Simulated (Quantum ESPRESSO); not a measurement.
# NdS2 (P4/nmm): the S K absorption edge, part 4 of 4

What does one-electron theory with a core hole give for the S K edge of NdS2 (P4/nmm)?

Quantum ESPRESSO 7.5; X-ray absorption near-edge structure, plane-wave PAW LDA, one-electron final states by a Lanczos continued fraction.

So far. Step 10 (Spectrum with XCH, S atom 3): The total-energy difference is 2473.38 eV. One term is added: -16.82 eV, since the hole is spin-paired here and a spin-polarised one costs that much less in the free atom (computed apart). The photon energy is then 2456.56 eV. The functional leaves an error in such absolute values: in the free atom LDA prices this hole 9.1 eV below PBE (computed apart), and PBE is itself good to a few eV.

**14. Spectrum with XCH, S atom 5**

Input file xspectra.in:

```
&input_xspectra
   calculation='xanes_dipole', edge='K'
   prefix='x', outdir='tmp', xiabs=3, xe0=9.557
   xonly_plot=.false., x_save_file='xanes.sav'
   xniter=3000, xcheck_conv=20, xerror=0.005
   xcoordcrys=.false., xepsilon(1)=1, xepsilon(2)=0, xepsilon(3)=0
/
&plot
   xnepoint=413, xemin=-10, xemax=45, terminator=.true., cut_occ_states=.true.
   xgamma=0.4
/
&pseudos
   filecore='../S.wfc'
/
&cut_occ
   cut_desmooth=0.1, cut_stepl=0.05, cut_stepu=0.05, cut_ierror=1e-5
/
6 6 6 0 0 0
```

Run with:

```console
OMP_NUM_THREADS=1 mpirun --oversubscribe --bind-to none -np 4 xspectra.x -nk 4 -in xspectra.in > xspectra.out
```

Output:

```text
     [... banner and references ...]
Reading input_file

     calculation: xanes_dipole

     xepsilon  [cartesian coordinates]:   1.000000   0.000000   0.000000

     xonly_plot: FALSE
        => complete calculation: Lanczos + spectrum plot

     filecore (core-wavefunction file): ../S.wfc

     main plot parameters:
        cut_occ_states: TRUE
        gamma_mode:  constant
        -> using xgamma [eV]:  0.40
        xemin [eV]: -10.00
        xemax [eV]:  45.00
        xnepoint:  413
        xe0 [eV]:   9.557000 (energy zero read in input file)

[...]
Results of STEP 1 successfully written in x_save_file
     x_save_file name:
     ->  xanes.sav
     x_save_file version:  2

     ... End STEP 1 ...

     ... Begin STEP 2 ...

     The spectrum is calculated using the following parameters:
        xe0 [eV]:    9.5570
        the occupied states are elimintate from the spectrum
        xemin [eV]: -10.00
        xemax [eV]:  45.00
        xnepoint:  413
        constant broadening parameter [eV]:    0.400
        Core level energy [eV]:  -2472.
         (from electron binding energy of neutral atoms in X-ray data booklet)

     Cross-section successfully written in xanes.dat

     ... End STEP 2 ...

                                END JOB XSpectra
```

Elapsed: 11 min, on 4 MPI ranks of Intel Xeon Platinum 8259CL at 2.50GHz (Skylake/Cascade Lake), shared host; peak memory 0.19 GiB.

The S K spectrum, S atom 5, excited-electron core hole (neutral cell) (energy from the energy zero of the input (xe0, at the border of filled and empty states); intensity scaled to a mean of 1 over the first 20 eV; the points at xe0, where the cut of filled states can leave a spike, are interpolated; polarised curves are means over the symmetry-equivalent atoms):

```tsv
E (eV)	isotropic	ε ⊥ c	ε ∥ c
-2.0	0.09	0.12	0.04
-1.0	0.25	0.35	0.06
0.0	1.20	1.75	0.10
1.0	0.68	0.91	0.21
2.0	0.47	0.38	0.65
3.0	0.80	0.59	1.21
4.0	1.46	1.04	2.32
5.0	1.15	0.84	1.77
6.0	0.53	0.43	0.73
7.0	0.48	0.33	0.79
8.0	0.87	0.54	1.53
9.0	1.04	0.94	1.24
10.0	1.37	1.16	1.80
11.0	1.40	1.45	1.31
12.0	1.24	1.43	0.86
13.0	0.85	0.99	0.55
14.0	0.82	0.92	0.60
15.0	1.12	1.21	0.94
16.0	1.37	1.50	1.12
17.0	1.14	1.05	1.30
18.0	1.03	0.92	1.23
19.0	1.00	0.94	1.12
20.0	0.98	0.90	1.14
21.0	0.99	0.85	1.26
22.0	1.01	0.81	1.40
23.0	1.03	0.93	1.23
24.0	0.98	0.99	0.96
25.0	1.09	1.25	0.78
26.0	1.22	1.38	0.89
27.0	1.11	1.25	0.81
28.0	1.23	1.41	0.87
29.0	1.29	1.55	0.79
30.0	1.00	1.14	0.73
31.0	0.98	1.13	0.68
32.0	0.97	1.08	0.75
```

Main maxima below 24 eV (height): 0.3 eV (1.52), 4.2 eV (1.51), 10.2 eV (1.38), 11.2 eV (1.44), 16.2 eV (1.38) and 22.6 eV (1.07). 

The total-energy difference is 2473.26 eV. With the free-atom term of -16.82 eV for this edge, the photon energy is 2456.44 eV.

**15. Another broadening**

The final state's lifetime shortens with energy, so measured features broaden above the edge; the saved Lanczos coefficients are redrawn with a width that grows.

Input file xspectra_plot.in:

```
&input_xspectra
   calculation='xanes_dipole', edge='K'
   prefix='x', outdir='tmp', xiabs=3, xe0=9.557
   xonly_plot=.true., x_save_file='xanes.sav'
   xniter=3000, xcheck_conv=20, xerror=0.005
   xcoordcrys=.false., xepsilon(1)=1, xepsilon(2)=0, xepsilon(3)=0
/
&plot
   xnepoint=413, xemin=-10, xemax=45, terminator=.true., cut_occ_states=.true.
   gamma_mode='variable', gamma_energy(1)=4, gamma_energy(2)=25, gamma_value(1)=0.3, gamma_value(2)=2.5
/
&pseudos
   filecore='../S.wfc'
/
&cut_occ
   cut_desmooth=0.1, cut_stepl=0.05, cut_stepu=0.05, cut_ierror=1e-5
/
6 6 6 0 0 0
```

Run with:

```console
OMP_NUM_THREADS=1 xspectra.x -in xspectra_plot.in > xspectra_plot.out
```

Output:

```text
     [... banner and references ...]
Reading input_file
     -------------------------------------------------------------------------

     calculation: xanes_dipole

     xonly_plot: TRUE
        => only the spectrum plot

     main plot parameters:
        cut_occ_states: TRUE
        gamma_mode:  variable
        -> first, constant up to point ( 4.00, 0.30) [eV]
        -> then, linear up to point (25.00, 2.50) [eV]
        -> finally, constant up to xemax
        xemin [eV]: -10.00
        xemax [eV]:  45.00
        xnepoint:  413
[...]
xemin [eV]: -10.00
        xemax [eV]:  45.00
        xnepoint:  413
        energy-dependent broadening parameter:
         -> first, constant up to point ( 4.00, 0.30) [eV]
         -> then, linear up to point (25.00, 2.50) [eV]
         -> finally, constant up to xemax
        Core level energy [eV]:  -2472.
         (from electron binding energy of neutral atoms in X-ray data booklet)

     Cross-section successfully written in xanes.dat

     -------------------------------------------------------------------------
                                END JOB XSpectra
     -------------------------------------------------------------------------
[key lines of the parts left out:]
Fermi level [eV]:   9.9187
```

Elapsed: 7.9 s, on 1 MPI rank; peak memory 0.05 GiB.

With a Lorentzian half width 0.3 eV up to 4 eV, rising linearly to 2.5 eV at 25 eV, the maxima are 0.1 eV (2.11), 4.2 eV (1.63), 10.7 eV (1.25) and 16.2 eV (1.11).

**16. Supercell with XCH, S atom 3**

This attempt departs from the first core-hole run: occupations to [fd, 0.1].

Input file scf.in:

```
&control
   calculation='scf', prefix='x', pseudo_dir='../pp', outdir='tmp', tprnfor=.true.
/
&system
   ibrav=0, nat=12, ntyp=3, nbnd=58
   ecutwfc=44, ecutrho=250
   occupations='smearing', smearing='fd', degauss=0.1
/
&electrons
   conv_thr=1.2e-07, electron_maxstep=120
   mixing_beta=0.5
/
ATOMIC_SPECIES
Nd 1.0 Nd.lda-spdn-kjpaw.UPF
S0 1.0 S.lda-nl-kjpaw-1sch.UPF
S 1.0 S.lda-nl-kjpaw.UPF
CELL_PARAMETERS angstrom
  -4.02200000 4.02200000 0.00000000
  -4.02200000 -4.02200000 0.00000000
  4.02200000 0.00000000 8.03100000
ATOMIC_POSITIONS crystal
Nd   0.11350000 0.11350000 0.72700000
Nd   0.61350000 0.61350000 0.72700000
Nd   0.38650000 0.88650000 0.27300000
Nd   0.88650000 0.38650000 0.27300000
S0   0.93200000 0.93200000 0.36400000
S    0.43200000 0.43200000 0.36400000
S    0.56800000 0.06800000 0.63600000
S    0.06800000 0.56800000 0.63600000
S    0.00000000 0.50000000 0.00000000
S    0.50000000 0.00000000 0.00000000
S    0.00000000 0.00000000 0.00000000
S    0.50000000 0.50000000 0.00000000
K_POINTS automatic
5 5 5 0 0 0
```

Run with:

```console
OMP_NUM_THREADS=1 mpirun --oversubscribe --bind-to none -np 4 pw.x -nk 4 -in scf.in > scf.out
```

Output:

```text
     [... banner and references ...]
[banner, memory and clock lines left out]
using ibrav=0 with symmetry is DISCOURAGED, use correct ibrav instead

     G-vector sticks info

     bravais-lattice index     =            0
     lattice parameter (alat)  =      10.7487  a.u.
     unit-cell volume          =    1753.3974 (a.u.)^3
     number of atoms/cell      =           12
     number of atomic types    =            3
[...]
atom    1 type  1   force =     0.00000000    0.00000000    0.02070791
     atom    2 type  1   force =     0.00000000    0.00000000    0.01082839
     atom    3 type  1   force =    -0.00000000    0.00000000   -0.01605801
[...]
atom   11 type  3   force =     0.00034000    0.00000000    0.00183918
     atom   12 type  3   force =    -0.00034000    0.00000000    0.00183918

     Total force =     0.033746     Total SCF correction =     0.000337

     XML data file, charge density, pseudopotentials, collected wavefunctions
[key lines of the parts left out:]
!    total energy              =   -2455.14462825 Ry
the Fermi energy is    10.0974 ev
convergence has been achieved in  11 iterations
```

The job ended after 86 s (4 MPI ranks; peak memory 0.3 GiB; 5.7 min of CPU time).

The run finished. A setting was moved off its sound value on purpose, so it serves as a test and not as the result.

The fault put into the input: the smearing is far too wide.

**17. Spectrum with XCH, S atom 3**

Another set-up is tried: occupations to [fd, 0.1].

Changes to xspectra.in since step 14:

```diff
@@ -2,3 +2,3 @@
    calculation='xanes_dipole', edge='K'
-   prefix='x', outdir='tmp', xiabs=3, xe0=9.557
+   prefix='x', outdir='tmp', xiabs=2, xe0=10.0974
    xonly_plot=.false., x_save_file='xanes.sav'
@@ -17,2 +17,2 @@
 /
-6 6 6 0 0 0
+4 4 4 0 0 0
```

Run with:

```console
OMP_NUM_THREADS=1 mpirun --oversubscribe --bind-to none -np 4 xspectra.x -nk 4 -in xspectra.in > xspectra.out
```

Output:

```text
     [... banner and references ...]
Reading input_file

     calculation: xanes_dipole

     xepsilon  [cartesian coordinates]:   1.000000   0.000000   0.000000

     xonly_plot: FALSE
        => complete calculation: Lanczos + spectrum plot

     filecore (core-wavefunction file): ../S.wfc

     main plot parameters:
        cut_occ_states: TRUE
        gamma_mode:  constant
        -> using xgamma [eV]:  0.40
        xemin [eV]: -10.00
        xemax [eV]:  45.00
        xnepoint:  413
        xe0 [eV]:  10.097400 (energy zero read in input file)

[...]
Results of STEP 1 successfully written in x_save_file
     x_save_file name:
     ->  xanes.sav
     x_save_file version:  2

     ... End STEP 1 ...

     ... Begin STEP 2 ...

     The spectrum is calculated using the following parameters:
        xe0 [eV]:   10.0974
        the occupied states are elimintate from the spectrum
        xemin [eV]: -10.00
        xemax [eV]:  45.00
        xnepoint:  413
        constant broadening parameter [eV]:    0.400
        Core level energy [eV]:  -2472.
         (from electron binding energy of neutral atoms in X-ray data booklet)

     Cross-section successfully written in xanes.dat

     ... End STEP 2 ...

                                END JOB XSpectra
```

It took 3.2 min on 4 MPI ranks; peak memory 0.19 GiB.

The run finished. A setting was moved off its sound value on purpose, so it serves as a test and not as the result.

The fault put into the input: the smearing is far too wide.

This run also has another mesh (4×4×4 against 6×6×6), so the 13 % r.m.s. difference can't be laid on the changed setting alone. The highest intensity below 16 eV goes from 3.8 eV (1.89) to 4.0 eV (1.91).

```tsv
E (eV)	first run	this run
-2.0	0.05	0.04
-0.5	0.10	0.08
1.0	0.36	0.25
2.5	1.17	1.05
4.0	1.75	1.90
5.5	0.79	1.02
7.0	1.04	0.98
8.5	1.29	1.18
10.0	1.12	1.30
11.5	0.97	1.04
13.0	0.64	0.62
14.5	0.76	0.78
16.0	1.10	1.08
17.5	1.18	1.28
19.0	1.11	1.14
20.5	1.00	1.03
22.0	0.75	0.84
23.5	0.78	0.82
25.0	0.99	0.97
26.5	0.92	0.90
28.0	0.89	0.97
29.5	0.78	0.89
31.0	0.74	0.71
```

**18. With and without the hole**

Both curves are counted from their own zero, so only the shift of weight within the empty states shows.

```tsv
E (eV)	no hole	XCH
-2.0	0.04	0.05
-1.0	0.05	0.07
0.0	0.14	0.17
1.0	0.22	0.36
2.0	0.28	0.98
3.0	0.67	1.48
4.0	1.02	1.75
5.0	1.80	0.95
6.0	1.54	0.70
7.0	0.90	1.04
8.0	0.96	1.24
9.0	1.34	1.35
10.0	1.29	1.12
11.0	1.60	1.00
12.0	1.28	0.81
13.0	1.02	0.64
14.0	0.72	0.66
15.0	0.65	0.81
16.0	0.79	1.10
17.0	0.99	1.21
18.0	1.27	1.15
19.0	1.16	1.11
20.0	1.17	1.04
21.0	1.19	0.96
22.0	1.10	0.75
23.0	0.93	0.74
24.0	0.83	0.88
25.0	0.91	0.99
26.0	0.99	0.93
27.0	1.00	0.91
28.0	0.87	0.89
29.0	0.86	0.86
30.0	0.85	0.74
31.0	0.84	0.74
32.0	0.76	0.87
```

With each curve scaled to its own mean, the area from −2 to 6 eV with the hole is 6.1 against 5.0, and the centre of weight from −1 to 20 eV moves by -0.6 eV: the hole pulls the absorber's empty states down.

**19. Site by site**

```tsv
atom	surroundings	onset shift (eV)	energy of the highest intensity below 16 eV
3	1 Nd at 2.92 Å and 4 Nd at 2.94 Å (5-fold, site symmetry 4mm)	+0.00	3.8
5	4 S at 2.84 Å and 4 Nd at 2.98 Å (8-fold, site symmetry -4m2)	-0.12	0.3
```

On one energy scale, from the first site's zero:

```tsv
E (eV)	atom 3	atom 5
-2.0	0.05	0.10
-1.0	0.07	0.30
0.0	0.17	1.33
1.0	0.36	0.62
2.0	0.98	0.49
3.0	1.48	0.87
4.0	1.75	1.50
5.0	0.95	1.04
6.0	0.70	0.50
7.0	1.04	0.52
8.0	1.24	0.89
9.0	1.35	1.08
10.0	1.12	1.38
11.0	1.00	1.43
12.0	0.81	1.22
13.0	0.64	0.83
14.0	0.66	0.83
15.0	0.81	1.14
16.0	1.10	1.38
17.0	1.21	1.12
18.0	1.15	1.02
19.0	1.11	0.99
20.0	1.04	0.98
21.0	0.96	0.98
22.0	0.75	1.02
23.0	0.74	1.02
24.0	0.88	0.99
25.0	0.99	1.09
26.0	0.93	1.21
27.0	0.91	1.10
28.0	0.89	1.26
29.0	0.86	1.28
30.0	0.74	0.99
31.0	0.74	0.98
32.0	0.87	1.00
```

**20. Results**

```
absorber and edge                               : S K, atom 3 of the ground-state input (counted from 1)
surroundings                                    : 1 Nd at 2.92 Å and 4 Nd at 2.94 Å (5-fold, site symmetry 4mm)
highest intensity below 16 eV                   : 3.8 eV above the zero, height 1.89
photon energy of the zero, with the added terms : 2456.6 eV (raw 2473.4 eV; LDA puts this hole about 9 eV below PBE, itself good to a few eV)
```

The S K edge of atom 3, with 1 Nd at 2.92 Å and 4 Nd at 2.94 Å (5-fold, site symmetry 4mm), has its highest intensity of the first 16 eV at 3.8 eV above the zero, near 2460 eV in photon energy (LDA puts this hole about 9 eV below PBE, itself good to a few eV), 1.9 times the mean level of the first 20 eV (Lorentzian half width 0.4 eV). The S K spectra of the 2 sites differ in shape by up to 34 % r.m.s. after the best shift, and their zeros spread over 0.12 eV. With each curve scaled to its own mean, the area from −2 to 6 eV with the hole is 6.1 against 5.0, and the centre of weight from −1 to 20 eV moves by -0.6 eV: the hole pulls the absorber's empty states down. At the S K edge of atom 3 polarisation matters most near 3.1 eV, where the curves differ by 0.5 on this scale. The run has no spin polarisation, although Nd can carry a moment. Lanthanide 4f electrons are frozen in the core. The unit cell's mesh shows no gap over 0.35 eV. That is right for a metallic compound; for a small-gap or correlated insulator it would be the fault of the functional or of the assumed magnetic order, and the hole would be screened too well. The holes are only 5.7 Å apart, so the shape is probably not converged with cell size; no larger cell was run here. The structure is a published determination, not relaxed.

[Banner, clock and machine lines of the logs are left out without a mark of their own.]

[Logs are printed without paths, hosts, clocks, repeated set-up lines and the standing remarks that a program may print on its own settings, such as how far it seeks lower states.]

[Hosts, paths, dates, database ids (printed as entryN), source tags and the programs' standing remarks are cut or masked in the printed files.]

[Lists of maxima count a maximum above −3 eV only where it reaches 4 % of the highest in the window and stands out from its surroundings by 2 % of it (1.5 % where it reaches 55 %); shoulders and weaker maxima are passed over, and of the rest the first, up to two pre-edge ones and the few strongest are named.]
